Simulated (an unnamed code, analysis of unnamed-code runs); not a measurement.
# Li vacancy with H in LiTaO3: local vibrational mode, PBE, part 2 of 2

Aim: the local vibrational mode of the Li vacancy with H in LiTaO3, to be set beside the measurement. Set-up: PBE, 80-site cell, PBE lattice, 420 eV, k: the single point 1/4 1/4 1/4. The model is a cell of 80 host atoms with 1 Li taken out and 1 H put in. The frequencies come from force constants among the defect atom and its neighbours, with the masses of the isotopes named. A local or semilocal functional is the cheapest first rung.

unnamed code; PBE, 80-site cell, PBE lattice, 420 eV, k: the single point 1/4 1/4 1/4.

So far: The structure; Relaxation, charge 0.

### Step 2. Relaxation, charge 0 (continued)

Level of this step: plane-wave PAW DFT, PBE; relaxation of all atoms of a defect supercell (unnamed code).

Step by step:

```csv
step,energy less that of the first step (eV),largest force component (eV/Å)
1,0.0000,2.4925
2,-0.7279,0.9327
3,-0.8255,0.6066
4,-0.8794,0.3035
5,-0.9028,0.1186
6,-0.8984,0.1174
7,-0.9123,0.0620
8,-0.9129,0.0393
9,-0.9132,0.0151
10,-0.9134,0.0092
```

Relaxation step 6 was tried and not accepted.

The atoms that moved most (Å, from the sites as typed, ahead of the random displacement):

```csv
atom,dx,dy,dz,length
H80,0.096,0.065,0.254,0.279
Ta13,0.078,-0.131,0.086,0.175
Li62,-0.013,0.002,0.116,0.117
Li1,-0.017,-0.100,0.009,0.102
O37,0.048,0.070,0.018,0.087
O65,-0.026,0.080,0.019,0.087
O56,0.072,-0.038,0.023,0.084
Ta34,-0.045,0.027,-0.055,0.076
```

The atoms nearest to the centre after the run:

```csv
atom,distance (Å)
H80,1.071
O37,1.985
O56,2.137
O65,2.145
O60,2.383
O68,2.392
O39,2.400
Ta64,3.040
Ta3,3.048
Ta54,3.052
```

Neighbours of the added atoms: H80: O37 0.98, O56 2.57, Ta13 2.63 Å.

This step gave:

```
free energy : -189334.9176 eV
```

The relaxation ends 11 meV an atom lower than the displaced start, with a largest force component of 0.0092 eV/Å.

### Step 3. Local vibrational modes

A local mode lives on the defect and the atoms next to it, so only the sites listed in the input are displaced, which costs far fewer SCF runs than the whole cell would.

This step: plane-wave PAW DFT, PBE; finite-displacement force constants among the atoms nearest to a defect, the others at rest.

Contents of modes/input.yaml:

```yaml
crystal:
  lattice:
    - [5.1915499, 2.9973427, 9.28150886]
    - [-5.1915499, 2.9973427, 9.28150886]
    - [0.0, -5.99468549, 9.28150882]
  atoms:
    - { symbol: Li, position: [0.351899612, 0.355030547, 0.37020408] }
    - { symbol: Li, position: [0.113451499, 0.106393578, 0.104122734] }
    - { symbol: Ta, position: [0.499814315, 0.500018477, 0.500623154] }
[... 30 atom lines left out ...]
    - { symbol: Ta, position: [0.244961476, 0.753549836, 0.744854193] }
[... 2 atom lines left out ...]
    - { symbol: O, position: [0.449683546, 0.636425381, 0.811625689] }
[... 1 atom line left out ...]
    - { symbol: O, position: [0.379474084, 0.6929763, 0.567364954] }
[... 14 atom lines left out ...]
    - { symbol: Ta, position: [0.746385838, 0.253663018, 0.747353778] }
[... 1 atom line left out ...]
    - { symbol: O, position: [0.824373764, 0.432286191, 0.641644] }
[... 3 atom lines left out ...]
    - { symbol: O, position: [0.565408155, 0.382417261, 0.692603859] }
[... 3 atom lines left out ...]
    - { symbol: Ta, position: [0.746820566, 0.745972171, 0.255081507] }
    - { symbol: O, position: [0.639230632, 0.826368078, 0.432249692] }
[... 1 atom line left out ...]
    - { symbol: O, position: [0.939466571, 0.635871168, 0.319603772] }
    - { symbol: O, position: [0.69153146, 0.565610605, 0.381739488] }
[... 11 atom lines left out ...]
    - { symbol: H, position: [0.544434535, 0.627001052, 0.718883925] }
basis:
  ecutwfc: 420
  xc_grid: 2
hamiltonian:
  xc: pbe
kpoints:
  mp_grid: { grid: [1, 1, 1], shift: [0.25, 0.25, 0.25] }
scf:
  occupations: { method: fermi_dirac, width: 0.01 }
  max_iter: 120
output: {}
checkpoint:
  read: "../relax.run"
phonons:
  supercell: [1, 1, 1]
  displaced_sites: [12, 36, 55, 64, 79]
```

On the command line:

```sh
> dft run input.yaml --threads 2 --pin off --max-ram 3768MiB --backend cpu --events-out ev --progress --plain --runs-dir out
```

Numbers of over 12 decimals in the logs are rounded to 6 here.

Log:

```text
[...]
Crystal: 80 atoms, lattice volume = 866.569 Å³
Basis set: ecut = 420 eV, 16993 PW (Γ), exchange–correlation on 150×150×150 points (8 copies of the dense FFT grid, shifted against one another)
Bands: 351, of which v1, the nominal top of the filled ones, is band 271 counted from 1 (270 counted from 0)
Symmetry: 1 space group operations
k-points: 1
[...]
Stability of the state it starts from, as read at its close in the unpolarized treatment: not read negative (Ritz values of 1 − χ₀K, real part plus size of imaginary part, from 1.1 to 1.3, by its mixing steps under no symmetry)
[...]
iter 1 solved again at ethr=1.49e-12 eV; its pass at ethr=3.10e-3 eV (dr2=8.09e-9 eV) is discarded
[...]
SCF iter   4: F=-189334.917632 eV  HF=-189334.917632 eV  |F-HF|=1.46e-10  |Δ(HF+E_count)|=   1.57e-9  Δρ=7.16e-8  dr2=5.85e-11  ethr=1.00e-12  ⟨swp⟩=3.0  Hψ=1276  notcnv=0
[...]
symmetry images taken by strict's conditions (phonons.symmetry_images: auto; settled by no image being taken that strict refuses)
  force constants formed among 5 of 80 sites (Ta 12, O 36, O 55, O 64, H 79); the other 75 at rest. The modes move the named sites alone.
  the frequencies, the zero-point energy and the sums are of the block with the acoustic sum rule laid on its rows. Row sums over every site: 1.5e-4 eV/Å² at the most
  transpose residual: 4.9e-4 eV/Å²
  largest component of a force at the reference: 9.2e-3 eV/Å on a named site, 7.6e-3 eV/Å on a site at rest
  frequencies among the named sites at Γ of the cell (cm⁻¹): 189.50 208.26 219.51 244.48 294.80 299.93 339.47 357.15 361.49 490.47 505.81 698.43 702.61 952.13 3588.57
  unstable modes among the named sites: 0
  frequencies as built, with no sum rule (cm⁻¹): 189.50 208.26 219.51 244.47 294.81 299.93 339.47 357.15 361.49 490.47 505.79 698.43 702.61 952.10 3588.57
  zero-point energy: 0.585987 eV/cell   skipped modes (ω ≤ 0): 0
  not written: the harmonic force-constant file, the file of eigenvectors (these modes' are written with the force constants), the density of states and the dispersion, which are of every site
[key lines of the parts left out:]
SCF converged after 4 iterations
Free energy (F): -189334.917632 eV
Fermi energy:    9.279269 eV
```

Elapsed: 16 min, on 2 threads of Arm Neoverse V2, shared host; peak memory 1.9 GiB; 32 min of CPU time.

In the SCF lines HF is the Harris–Foulkes energy and dr2 the Hartree energy of the density residual, in eV; the loop may stop once dr2 is under the threshold and the program's other checks hold. Hψ counts applications of the Hamiltonian.

Numbers from this step:

* free energy: -189334.9176 eV

The modes with the largest weight on the probed atoms (the light atom of a pair), for the masses of each isotope. Modes of the displaced atoms (local only where they lie over the host's phonons):

```csv
isotopes,mode (cm⁻¹),share of the defect atoms
H,3589,0.942
H,952.2,0.923
H,505.9,0.852
D,2612,0.889
D,711.3,0.586
D,391,0.57
```

### Step 4. Outcome

- distance from the defect atom to its nearest neighbour: 0.978 Å
- O-H stretch, 1H: 3589 cm⁻¹
- time of the whole chain: 22 min on 2 threads

In words: O-H stretch, 1H: computed 3589 cm⁻¹, measured 3475 cm⁻¹; 114 cm⁻¹ (3 %) above the measurement. The computed value is harmonic, while the measured line is the anharmonic fundamental, which for X–H stretches usually lies a few per cent lower. Only the named neighbours move, so modes near the host's band are approximate.

[Logs are printed without paths, hosts, clocks, repeated set-up lines and the standing remarks that a program may print on its own settings, such as how far it seeks lower states.]

[Hosts, paths, dates, database ids (printed as entryN), source tags and the programs' standing remarks are cut or masked in the printed files.]

[For some hosts the program warned that the k-mesh of the response run may be too coarse for force constants and the static dielectric constant; such warnings are not shown here.]
